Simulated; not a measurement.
# Si2W (I4/mmm): mode 6 A2u against volume, fitted and tested on a withheld row

System: Si2W (I4/mmm), 2 Si and 1 W in the cell. From the study “Phonons of Si2W (I4/mmm) against volume”.

Method: DFT LDA, scalar-relativistic, plane waves, PAW; PAW set soft_1. Settings shared by all rows: cutoff 420 eV. These are harmonic frequencies at zero temperature: anharmonic shifts, linewidths and thermal expansion are left out. Spin-orbit coupling is left out, which can matter for the heavy elements here. The PAW files were made for PBE; the program adapts parts of them to the functional of the run, but their partial waves stay those of PBE, an approximation that was not tested in this session. Only the zone centre was solved, so an instability at another wavevector cannot show here.

Each mode is tracked from rest by its pattern, and modes that stay within 0.3 cm⁻¹ of each other stand once; shape and atoms are relaxed in each cell where symmetry leaves them free; all runs use 20×20×20 k points and Methfessel-Paxton smearing of 0.2 eV.

The table, with one value held back:

| volume (Å³/atom) | mode 6 A2u (cm⁻¹) |
| --- | --- |
| 11.832 | ? |
| 12.095 | 361.1 |
| 12.358 | 347.1 |
| 12.621 | 333.5 |
| 12.884 | 320.2 |
| 13.016 | 313.7 |
| 13.147 | 307.3 |
| 13.41 | 294.8 |
| 13.673 | 282.5 |
| 13.936 | 270.5 |

What mode 6 A2u should the row at volume = 11.832 Å³/atom hold? Fit a suitable law to the other rows.

**Law.** A mode obeys ln ω = const − γ ln V where its Grüneisen parameter γ is constant; over this range γ drifts, so a cubic in u = ln(V/13.016) is fitted. In symbols, ln ω = c0 + c1 u + c2 u² + c3 u³, with mode 6 A2u in cm⁻¹.

**Fit.** Least squares on 9 rows gives c0 = 5.7484, c1 = -2.0331, c2 = -1.7799 and c3 = -2.9812.

| volume (Å³/atom) | ln ω | computed | fit | computed − fit |
| --- | --- | --- | --- | --- |
| 12.095 | 5.8892 | 361.1 | 361.11 | -0.01 |
| 12.358 | 5.8496 | 347.1 | 347.06 | 0.04 |
| 12.621 | 5.8096 | 333.5 | 333.44 | 0.06 |
| 12.884 | 5.7689 | 320.2 | 320.20 | 0.00 |
| 13.016 | 5.7484 | 313.7 | 313.69 | 0.01 |
| 13.147 | 5.7278 | 307.3 | 307.31 | -0.01 |
| 13.41 | 5.6863 | 294.8 | 294.74 | 0.06 |
| 13.673 | 5.6437 | 282.5 | 282.48 | 0.02 |
| 13.936 | 5.6003 | 270.5 | 270.51 | -0.01 |

At u = 0 the slope gives γ = −c1 = 2.03, and γ changes by −2 c2 = 3.56 per unit of ln V.

**Prediction.** At volume = 11.832 Å³/atom, the fit gives ln ω = 5.9287, so the law predicts 375.66 cm⁻¹. The computed value is 375.6 cm⁻¹, within one unit of its last digit of the prediction. The row lies beyond the fitted rows, so this is an extrapolation.

Wall times in the study that this comes from, which may hold more runs than are used here (LDA, Si2W, 3 atoms, cutoff 420 eV), all on 4 threads of Arm Neoverse N1, shared host:

| run | k-mesh | runs | wall time |
| --- | --- | --- | --- |
| cell relaxation | 18×18×18 | 1 | 36 s |
| cell relaxation | 20×20×20 | 10 | 36 to 49 s each |
| DFPT phonons | 20×20×20 | 10 | 2.3 to 2.7 min each |

[Hosts, paths, dates, database ids (printed as entryN), source tags and the programs' standing remarks are cut or masked in the printed files.]
